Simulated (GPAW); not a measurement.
CO2 (P4_2/mnm), treated twice.

Symmetry: P4_2/mnm, No. 136, tetragonal system. Conventional cell: a = 4.227 Å, b = 4.227 Å, c = 4.688 Å, α = 90.00°, β = 90.00°, γ = 90.00°. Nearest to C lie 2 O at 1.17 Å. Nearest to O lie 1 C at 1.17 Å. Farther neighbours and most contacts between anions are not listed.

```cif
data_structure
_symmetry_space_group_name_H-M 'P 1'
_symmetry_Int_Tables_number 1
_cell_length_a 4.2272
_cell_length_b 4.2272
_cell_length_c 4.6878
_cell_angle_alpha 90.000
_cell_angle_beta 90.000
_cell_angle_gamma 90.000
_cell_volume 83.77
loop_
_atom_site_label
_atom_site_type_symbol
_atom_site_fract_x
_atom_site_fract_y
_atom_site_fract_z
_atom_site_occupancy
C1 C 0.50000 0.50000 0.50000 1
C2 C 0.00000 0.00000 0.00000 1
O3 O 0.30483 0.69517 0.50000 1
O4 O 0.69517 0.30483 0.50000 1
O5 O 0.19517 0.19517 0.00000 1
O6 O 0.80483 0.80483 0.00000 1
```

The cell and positions are those that the Materials Project relaxed with its own functionals (PBE, PBE+U or r2SCAN), kept fixed.

The first (GPAW, G0W0 on LDA, PAW, 2×2×2 mesh, 131 bands, screening to 78 eV, Godby-Needs plasmon pole) moved the gap on the mesh from 6.29 eV to 9.94 eV.

Question: What gap does the second give (GPAW, one-shot PBE0 on LDA, PAW, 2×2×2 mesh, static)?

9.22 eV, that is −0.73 eV from the first. A hybrid holds a fixed share of exchange, and no screening is computed.

The 2×2×2 mesh is coarse for this cell, which bears on the long-range parts of exchange and screening.

Measured cost of this study's runs, whether or not they are used above (GPAW, CO2, 6 atoms, cutoff 600 eV), all on 4 MPI ranks of Arm Neoverse V2, shared host:

| run | level | k-mesh | bands | screening cutoff | frequencies | wall time |
| --- | --- | --- | --- | --- | --- | --- |
| SCF | LDA | 6×6×6 | – | – | – | 16 s |
| states at fixed density | LDA | 2×2×2 | 291 | – | – | 44 s |
| G0W0 | LDA | 2×2×2 | 131 | 78 eV | plasmon pole | 11 s |
| hybrid levels | PBE0 on LDA | 2×2×2 | – | – | – | 2.4 s |

Each time is that of one step. Some steps read the files of earlier runs, which need not all be listed here.

[Paths, hosts, dates, memory and timing lines, banners, echoed tables and standing remarks are left out of the program output.]

[Logs are printed without paths, hosts, clocks, repeated set-up lines and the standing remarks that a program may print on its own settings, such as how far it seeks lower states.]

[Runs of the session that timed out or met a known fault of the program may be left out.]

[Hosts, paths, dates, database ids (printed as entryN), source tags and the programs' standing remarks are cut or masked in the printed files.]
